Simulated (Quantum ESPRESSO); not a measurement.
# Hf (Hafnium): functionals and potentials for phonons, part 3 of 4

Aim: how far do the phonons of Hf (Hafnium) hang on the functional and the potentials?

Quantum ESPRESSO 7.5; DFT LDA, scalar-relativistic, plane waves, PseudoDojo norm-conserving pseudopotentials.

So far. Step 9 (Zone-centre response, PBE, PseudoDojo NC): The acoustic modes at Γ come out as far as 0.6 cm⁻¹ from zero, where they should vanish, a small numerical error. Step 10 (Modes with the sum rule, PBE, PseudoDojo NC): With PBE and PseudoDojo NC the highest optical mode lies at 99 cm⁻¹, -12.8 % from the first level, in a cell 9.5 % larger.

### Step 11. A frozen mode, PBE, PseudoDojo NC

Level of this step: DFT PBE, scalar-relativistic, plane waves, PseudoDojo norm-conserving pseudopotentials (Quantum ESPRESSO).

The atoms are moved along one mode, by 0.015 Å at most in any Cartesian component, and the restoring forces give its frequency without the response code: a check of the response kernel of this functional.

frozen.in

```
&CONTROL
  calculation = 'scf'
  prefix      = 'x'
  outdir      = './tmp'
  pseudo_dir  = './pseudo'
  tprnfor     = .true.
/
&SYSTEM
  ibrav       = 0
  nat         = 2
  ntyp        = 1
  ecutwfc     = 58.0
  occupations = 'smearing'
  smearing    = 'mv'
  degauss     = 0.02
/
&ELECTRONS
  conv_thr         = 1.0d-11
  mixing_beta      = 0.7
  electron_maxstep = 100
/
ATOMIC_SPECIES
 Hf    178.4900  Hf.upf
CELL_PARAMETERS angstrom
     3.204744099    0.000000000    0.000000000
    -1.602372050    2.775389803    0.000000000
     0.000000000    0.000000000    5.066977164
ATOMIC_POSITIONS crystal
 Hf     0.333333333   0.666666667   0.252960345
 Hf     0.666666667   0.333333333   0.747039655
K_POINTS automatic
 15 15 8 0 0 0
```

Command:

```sh
OMP_NUM_THREADS=1 mpirun -n 4 pw.x -nk 4 -in frozen.in > frozen.out
```

What it wrote:

```text
[banner, memory and clock lines left out]
Program PWSCF v.7.5

     Message from routine setup:
     using ibrav=0 with symmetry is DISCOURAGED, use correct ibrav instead

     G-vector sticks info

     bravais-lattice index     =            0
     lattice parameter (alat)  =       6.0561  a.u.
     unit-cell volume          =     304.1325 (a.u.)^3
     number of atoms/cell      =            2
     number of atomic types    =            1
     number of electrons       =        24.00
     number of Kohn-Sham states=           16
     kinetic-energy cutoff     =      58.0000  Ry
     charge density cutoff     =     232.0000  Ry
     scf convergence threshold =      1.0E-11
     mixing beta               =       0.7000
     number of iterations used =            8  plain     mixing
     Exchange-correlation= PBE
                           (   1   4   3   4   0   0   0)

     celldm(1)=   6.056089  celldm(2)=   0.000000  celldm(3)=   0.000000
     celldm(4)=   0.000000  celldm(5)=   0.000000  celldm(6)=   0.000000

     crystal axes: (cart. coord. in units of alat)
               a(1) = (   1.000000   0.000000   0.000000 )
               a(2) = (  -0.500000   0.866025   0.000000 )
               a(3) = (   0.000000   0.000000   1.581086 )

     reciprocal axes: (cart. coord. in units 2 pi/alat)
               b(1) = (  1.000000  0.577350 -0.000000 )
               b(2) = (  0.000000  1.154701  0.000000 )
               b(3) = (  0.000000 -0.000000  0.632477 )

     PseudoPot. # 1 for Hf read from file:
     ./pseudo/Hf.upf
     Pseudo is Norm-conserving + core correction, Zval = 12.0
     Using radial grid of 1656 points,  8 beta functions with:
                l(1) =   0
                l(2) =   0
                l(3) =   1
                l(4) =   1
                l(5) =   2
                l(6) =   2
                l(7) =   3
                l(8) =   3

     atomic species   valence    mass     pseudopotential
     Hf               12.00   178.49000     Hf( 1.00)

     12 Sym. Ops., with inversion, found

   Cartesian axes

     site n.     atom                  positions (alat units)
         1        Hf     tau(   1) = (  -0.0000000   0.5773503   0.3999521  )
         2        Hf     tau(   2) = (   0.5000000   0.2886751   1.1811342  )

     number of k points=   192  Marzari-Vanderbilt smearing, width (Ry)=  0.0200

     Number of k-points >= 100: set verbosity='high' to print them.

     Dense  grid:    18125 G-vectors     FFT dimensions: (  30,  30,  48)

     Initial potential from superposition of free atoms

     starting charge      23.9963, renormalised to      24.0000
     Starting wfcs are   20 randomized atomic wfcs

     per-process dynamical memory:    43.2 Mb

     Self-consistent Calculation

     iteration #  1     ecut=    58.00 Ry     beta= 0.70
     Davidson diagonalization with overlap
     ethr =  1.00E-02,  avg # of iterations =  2.4

     Threshold (ethr) on eigenvalues was too large:
     Diagonalizing with lowered threshold

     Davidson diagonalization with overlap
     ethr =  1.34E-04,  avg # of iterations =  4.0

     total energy              =    -225.65004500 Ry
     estimated scf accuracy    <       0.04206012 Ry

     iteration #  2     ecut=    58.00 Ry     beta= 0.70
     Davidson diagonalization with overlap
     ethr =  1.75E-04,  avg # of iterations =  2.0

     total energy              =    -225.65470837 Ry
     estimated scf accuracy    <       0.00271509 Ry

     iteration #  3     ecut=    58.00 Ry     beta= 0.70
     Davidson diagonalization with overlap
     ethr =  1.13E-05,  avg # of iterations =  3.0

     total energy              =    -225.65491518 Ry
     estimated scf accuracy    <       0.00377258 Ry

     iteration #  4     ecut=    58.00 Ry     beta= 0.70
     Davidson diagonalization with overlap
     ethr =  1.13E-05,  avg # of iterations =  2.0

     total energy              =    -225.65568128 Ry
     estimated scf accuracy    <       0.00005494 Ry

     iteration #  5     ecut=    58.00 Ry     beta= 0.70
     Davidson diagonalization with overlap
     ethr =  2.29E-07,  avg # of iterations =  3.3

     total energy              =    -225.65569315 Ry
     estimated scf accuracy    <       0.00000502 Ry

     iteration #  6     ecut=    58.00 Ry     beta= 0.70
     Davidson diagonalization with overlap
     ethr =  2.09E-08,  avg # of iterations =  3.6

     total energy              =    -225.65569431 Ry
     estimated scf accuracy    <       0.00000020 Ry

     iteration #  7     ecut=    58.00 Ry     beta= 0.70
     Davidson diagonalization with overlap
     ethr =  8.30E-10,  avg # of iterations =  4.1

     total energy              =    -225.65569442 Ry
     estimated scf accuracy    <       0.00000005 Ry

     iteration #  8     ecut=    58.00 Ry     beta= 0.70
     Davidson diagonalization with overlap
     ethr =  2.03E-10,  avg # of iterations =  2.1

     total energy              =    -225.65569444 Ry
     estimated scf accuracy    <          1.2E-09 Ry

     iteration #  9     ecut=    58.00 Ry     beta= 0.70
     Davidson diagonalization with overlap
     ethr =  5.13E-12,  avg # of iterations =  3.8

     total energy              =    -225.65569444 Ry
     estimated scf accuracy    <          4.7E-10 Ry

     iteration # 10     ecut=    58.00 Ry     beta= 0.70
     Davidson diagonalization with overlap
     ethr =  1.95E-12,  avg # of iterations =  2.1

     total energy              =    -225.65569444 Ry
     estimated scf accuracy    <          2.0E-11 Ry

     iteration # 11     ecut=    58.00 Ry     beta= 0.70
     Davidson diagonalization with overlap
     ethr =  1.00E-13,  avg # of iterations =  3.2

     End of self-consistent calculation

     Number of k-points >= 100: set verbosity='high' to print the bands.

     the Fermi energy is    14.5045 ev

!    total energy              =    -225.65569444 Ry
     estimated scf accuracy    <          6.2E-13 Ry
     smearing contrib. (-TS)   =      -0.00019683 Ry
     internal energy E=F+TS    =    -225.65549761 Ry

     The total energy is F=E-TS. E is the sum of the following terms:
     one-electron contribution =     -41.33629962 Ry
     hartree contribution      =      28.47698214 Ry
     xc contribution           =     -57.00050089 Ry
     ewald contribution        =    -155.79567924 Ry

     convergence has been achieved in  11 iterations

     Forces acting on atoms (cartesian axes, Ry/au):

     atom    1 type  1   force =     0.00000000    0.00000000   -0.00385981
     atom    2 type  1   force =     0.00000000    0.00000000    0.00385981

     Total force =     0.005459     Total SCF correction =     0.000006

     XML data file, charge density, pseudopotentials, collected wavefunctions
```

The job ended after 56 s (4 MPI ranks of Intel Xeon at 2.70GHz, shared host; 3.7 min of CPU time).

Numbers from this step:

```yaml
frequency_from_the_forces: 100.4 cm⁻¹
frequency_from_linear_response: 99.3 cm⁻¹
```

The forces give 100.4 cm⁻¹ against 99.3 cm⁻¹ from linear response after the sum rule.

### Step 12. Check by a frozen phonon, PBE, PseudoDojo NC

The atoms are moved along one mode, by 0.015 Å at most in any Cartesian component, and the restoring forces give its frequency without the response code: a check of the response kernel of this functional.

Changes to frozen.in since step 11:

```diff
@@ -28,4 +28,4 @@
 ATOMIC_POSITIONS crystal
- Hf     0.333333333   0.666666667   0.252960345
- Hf     0.666666667   0.333333333   0.747039655
+ Hf     0.338329800   0.667298479   0.250000000
+ Hf     0.661670200   0.332701521   0.750000000
 K_POINTS automatic
```

What it wrote:

```text
[banners, grids, parts of the stress and lines that vanish by symmetry left out]
[banner, memory and clock lines left out]
Program PWSCF v.7.5

[...]
kinetic-energy cutoff     =      58.0000  Ry
     charge density cutoff     =     232.0000  Ry
     scf convergence threshold =      1.0E-11
[...]
Exchange-correlation= PBE
                           (   1   4   3   4   0   0   0)
[...]
4 Sym. Ops., with inversion, found ( 2 have fractional translation)
[...]
number of k points=   565  Marzari-Vanderbilt smearing, width (Ry)=  0.0200
[...]
End of self-consistent calculation
[...]
the Fermi energy is    14.5034 ev
!    total energy              =    -225.65573084 Ry
[...]
convergence has been achieved in   8 iterations
[...]
atom    1 type  1   force =    -0.00249855   -0.00025648    0.00000000
     atom    2 type  1   force =     0.00249855    0.00025648    0.00000000
     Total force =     0.003552     Total SCF correction =     0.000000

     XML data file, charge density, pseudopotentials, collected wavefunctions
```

Wall time 2 min (4 MPI ranks); 8 min of CPU time.

Read from the output:

```yaml
frequency_from_the_forces: 80.7 cm⁻¹
frequency_from_linear_response: 81 cm⁻¹
```

The forces give 80.7 cm⁻¹ against 81.0 cm⁻¹ from linear response after the sum rule.

### Step 13. Relaxation, PBEsol, PseudoDojo NC

The potential files change with the level, under the same file names as before.

This step: DFT PBEsol, scalar-relativistic, plane waves, PseudoDojo norm-conserving pseudopotentials (Quantum ESPRESSO 7.5).

relax.in

```
&CONTROL
  calculation   = 'vc-relax'
  prefix        = 'x'
  outdir        = './tmp'
  pseudo_dir    = './pseudo'
  tprnfor       = .true.
  tstress       = .true.
  forc_conv_thr = 2.0d-05
  etot_conv_thr = 1.0d-07
  nstep         = 40
/
&SYSTEM
  ibrav       = 0
  nat         = 2
  ntyp        = 1
  ecutwfc     = 70
  occupations = 'smearing'
  smearing    = 'mv'
  degauss     = 0.02
/
&ELECTRONS
  conv_thr         = 1.0d-11
  mixing_beta      = 0.7
  electron_maxstep = 100
/
&IONS
/
&CELL
  press_conv_thr = 0.2
/
ATOMIC_SPECIES
 Hf    178.4900  Hf.upf
CELL_PARAMETERS angstrom
     3.107421206    0.000000000    0.000000000
    -1.553710603    2.691105705    0.000000000
     0.000000000    0.000000000    4.921992016
ATOMIC_POSITIONS crystal
 Hf     0.333333333   0.666666667   0.250000000
 Hf     0.666666667   0.333333333   0.750000000
K_POINTS automatic
 15 15 8 0 0 0
```

Command:

```sh
OMP_NUM_THREADS=1 mpirun -n 4 pw.x -nk 4 -in relax.in > relax.out
```

What it wrote:

```text
[banners, grids, parts of the stress and lines that vanish by symmetry left out]
[banner, memory and clock lines left out]
Program PWSCF v.7.5

[...]
kinetic-energy cutoff     =      70.0000  Ry
     charge density cutoff     =     280.0000  Ry
     scf convergence threshold =      1.0E-11
[...]
energy convergence thresh.=      1.0E-07
     force convergence thresh. =      2.0E-05
     press convergence thresh. =      2.0E-01
     Exchange-correlation= PBESOL
                           (   1   4  10   8   0   0   0)
[...]
24 Sym. Ops., with inversion, found (12 have fractional translation)
[...]
number of k points=   135  Marzari-Vanderbilt smearing, width (Ry)=  0.0200
[...]
End of self-consistent calculation
[...]
the Fermi energy is    15.8958 ev
!    total energy              =    -225.52354577 Ry
[...]
24 Sym. Ops., with inversion, found (12 have fractional translation)
[...]
number of k points=   135  Marzari-Vanderbilt smearing, width (Ry)=  0.0200
[...]
c_bands:  1 eigenvalues not converged
     c_bands:  1 eigenvalues not converged
     c_bands:  1 eigenvalues not converged
     c_bands:  1 eigenvalues not converged
[...]
c_bands:  1 eigenvalues not converged
     c_bands:  1 eigenvalues not converged
[...]
End of self-consistent calculation
[...]
the Fermi energy is    14.9932 ev
!    total energy              =    -225.52666183 Ry
[...]
convergence has been achieved in   9 iterations
[...]
atom    1 type  1   force =     0.00000000   -0.00000000    0.00000000
     atom    2 type  1   force =    -0.00000000    0.00000000   -0.00000000
     Total force =     0.000000     Total SCF correction =     0.000000
[...]
total   stress  (Ry/bohr**3)                   (kbar)     P=       -0.00
[...]
XML data file, charge density, pseudopotentials, collected wavefunctions
```

It took 2.8 min on 4 MPI ranks; 11 min of CPU time.

The steps of the relaxation:

| step | energy less that of the first step (eV) | largest force (eV/Å) | pressure (GPa) | volume (Å³) |
| --- | --- | --- | --- | --- |
| 1 | 0.0000 | 0.0000 | 6.43 | 41.16 |
| 2 | -0.0365 | 0.0000 | 2.25 | 42.52 |
| 3 | -0.0422 | 0.0000 | 0.13 | 43.30 |
| 4 | -0.0422 | 0.0000 | 0.00 | 43.34 |
| 5 | -0.0422 | 0.0000 | -0.02 | 43.35 |
| 6 | -0.0422 | 0.0000 | -0.02 | 43.35 |
| 7 | -0.0422 | 0.0000 | 0.00 | 43.35 |
| 8 | -0.0422 | 0.0000 | 0.00 | 43.35 |
| 9 | -0.0424 | 0.0000 | 0.00 | 43.35 |

| conventional cell, symmetrised | before | after | change |
| --- | --- | --- | --- |
| a (Å) | 3.107 | 3.163 | +1.8 % |
| b (Å) | 3.107 | 3.163 | +1.8 % |
| c (Å) | 4.922 | 5.003 | +1.7 % |
| volume (Å³/atom) | 20.58 | 21.67 | +5.3 % |

The relaxed structure:

```
CELL_PARAMETERS angstrom
3.16288 0.00000 0.00000
-1.58144 2.73913 0.00000
0.00000 0.00000 5.00325
ATOMIC_POSITIONS crystal
Hf 0.33333 0.66667 0.25000
Hf 0.66667 0.33333 0.75000
```

Read from the output:

```yaml
volume_per_atom: 21.67 Å³
pressure: 0 GPa
```

The volume changes by +5.3 % from the cell with which this run began.

### Step 14. Self-consistent run for the response, PBEsol, PseudoDojo NC

scf.in

```
&CONTROL
  calculation = 'scf'
  prefix      = 'x'
  outdir      = './tmp'
  pseudo_dir  = './pseudo'
  tprnfor     = .true.
  tstress     = .true.
/
&SYSTEM
  ibrav       = 0
  nat         = 2
  ntyp        = 1
  ecutwfc     = 58.0
  occupations = 'smearing'
  smearing    = 'mv'
  degauss     = 0.02
/
&ELECTRONS
  conv_thr         = 1.0d-12
  mixing_beta      = 0.7
  electron_maxstep = 100
/
ATOMIC_SPECIES
 Hf    178.4900  Hf.upf
CELL_PARAMETERS angstrom
     3.162877987    0.000000000    0.000000000
    -1.581438993    2.739132685    0.000000000
     0.000000000    0.000000000    5.003253778
ATOMIC_POSITIONS crystal
 Hf     0.333333333   0.666666667   0.250000000
 Hf     0.666666667   0.333333333   0.750000000
K_POINTS automatic
 15 15 8 0 0 0
```

Command:

```sh
OMP_NUM_THREADS=1 mpirun -n 4 pw.x -nk 4 -in scf.in > scf.out
```

What it wrote:

```text
[banners, grids, parts of the stress and lines that vanish by symmetry left out]
[banner, memory and clock lines left out]
Program PWSCF v.7.5

[...]
kinetic-energy cutoff     =      58.0000  Ry
     charge density cutoff     =     232.0000  Ry
     scf convergence threshold =      1.0E-12
[...]
Exchange-correlation= PBESOL
                           (   1   4  10   8   0   0   0)
[...]
24 Sym. Ops., with inversion, found (12 have fractional translation)
[...]
number of k points=   135  Marzari-Vanderbilt smearing, width (Ry)=  0.0200
[...]
End of self-consistent calculation
[...]
the Fermi energy is    14.9932 ev
!    total energy              =    -225.52660083 Ry
[...]
convergence has been achieved in   8 iterations
[...]
atom    1 type  1   force =     0.00000000    0.00000000    0.00000000
     atom    2 type  1   force =     0.00000000   -0.00000000    0.00000000
     Total force =     0.000000     Total SCF correction =     0.000000
[...]
total   stress  (Ry/bohr**3)                   (kbar)     P=       -0.01
[...]
XML data file, charge density, pseudopotentials, collected wavefunctions
```

It took 31 s on 4 MPI ranks.

Numbers from this step:

```
pressure : -0.001 GPa
```

### Step 15. Linear response at Γ, PBEsol, PseudoDojo NC

It starts from a fresh copy of the ground state of step 14.

ph.in

```
phonons
&INPUTPH
  prefix       = 'x'
  outdir       = './tmp'
  fildyn       = 'g.dyn'
  tr2_ph       = 1.0d-18
  alpha_mix(1) = 0.4
  nmix_ph      = 8
/
0.000000000000 0.000000000000 0.000000000000
```

Command:

```sh
OMP_NUM_THREADS=1 mpirun -n 4 ph.x -nk 4 -in ph.in > ph.out
```

What it wrote:

```text
[banners, grids, parts of the stress and lines that vanish by symmetry left out]
[banner, memory and clock lines left out]
Program PHONON v.7.5

[...]
Exchange-correlation= PBESOL
                           (   1   4  10   8   0   0   0)
[...]
kinetic-energy cut-off    =      58.0000  Ry
     charge density cut-off    =     232.0000  Ry
     convergence threshold     =      1.0E-18
[...]
Exchange-correlation= PBESOL
                           (   1   4  10   8   0   0   0)
[...]
q = (   0.0000000   0.0000000   0.0000000 )
     25 Sym.Ops. (with q -> -q+G )
     G cutoff =  209.9379  (  17463 G-vectors)     FFT grid: ( 30, 30, 48)
     number of k points=   135  Marzari-Vanderbilt smearing, width (Ry)=  0.0200
[...]
Mode symmetry, D_6h(6/mmm) point group:
[...]
Representation #   1 mode #   1
[...]
End of self-consistent calculation
     Convergence has been achieved
     Representation #   2 modes #   2   3
[...]
End of self-consistent calculation
     Convergence has been achieved
     Representation #   3 mode #   4
[...]
End of self-consistent calculation
     Convergence has been achieved
     Representation #   4 modes #   5   6
[...]
End of self-consistent calculation
     Convergence has been achieved
[...]
q = (    0.000000000   0.000000000   0.000000000 )
[...]
freq (    1) =      -0.106485 [THz] =      -3.551949 [cm-1]
     freq (    2) =      -0.105427 [THz] =      -3.516656 [cm-1]
     freq (    3) =      -0.105427 [THz] =      -3.516656 [cm-1]
     freq (    4) =       2.339604 [THz] =      78.040779 [cm-1]
     freq (    5) =       2.339604 [THz] =      78.040780 [cm-1]
     freq (    6) =       3.186062 [THz] =     106.275598 [cm-1]
[...]
Mode symmetry, D_6h(6/mmm) point group:
     freq (   1-   1) =         -3.6  [cm-1]   --> A_2u            I
     freq (   2-   3) =         -3.5  [cm-1]   --> E_1u            I
     freq (   4-   5) =         78.0  [cm-1]   --> E_2g            R
     freq (   6-   6) =        106.3  [cm-1]   --> B_1g
```

Elapsed: 6.2 min, on 4 MPI ranks; 25 min of CPU time.

This step gave:

```
largest acoustic frequency at the zone centre before the sum rule : -3.55 cm⁻¹
highest optical zone-centre mode (no LO-TO term)                  : 106.3 cm⁻¹
lowest optical zone-centre mode                                   : 78.04 cm⁻¹
```

The acoustic modes at Γ come out as far as 3.5 cm⁻¹ from zero, where they should vanish, a small numerical error.

### Step 16. Modes with the sum rule, PBEsol, PseudoDojo NC

dynmat.in

```
&INPUT
  fildyn = 'g.dyn'
  asr    = 'crystal'
  fileig = 'dynmat.eig'
/
```

Command:

```sh
dynmat.x -in dynmat.in > dynmat.out
```

What it wrote:

```text
[banner, memory and clock lines left out]
Program DYNMAT v.7.5

     Reading Dynamical Matrix from file g.dyn
     ...Force constants read
     ...epsilon and Z* not read (not found on file)
     Acoustic Sum Rule: || Z*(ASR) - Z*(orig)|| =    0.000000E+00
     Acoustic Sum Rule: ||dyn(ASR) - dyn(orig)||=    2.913324E-04
     A direction for q was not specified:TO-LO splitting will be absent

     Polarizability (A^3 units)
     multiply by 1.000000 for Clausius-Mossotti correction
         0.000000    0.000000    0.000000
         0.000000    0.000000    0.000000
         0.000000    0.000000    0.000000

     IR activities are in (D/A)^2/amu units

# mode   [cm-1]    [THz]      IR
    1     -0.00   -0.0000    0.0000
    2      0.00    0.0000    0.0000
    3      0.00    0.0000    0.0000
    4     78.04    2.3396    0.0000
    5     78.04    2.3396    0.0000
    6    106.28    3.1861    0.0000
```

Run time: 0.7 s. Hardware: 1 thread.

[end of part 3 of 4]

[Host names and launcher messages were left out of these logs when they were recorded.]

[Logs are printed without paths, hosts, clocks, repeated set-up lines and the standing remarks that a program may print on its own settings, such as how far it seeks lower states.]

[Hosts, paths, dates, database ids (printed as entryN), source tags and the programs' standing remarks are cut or masked in the printed files.]
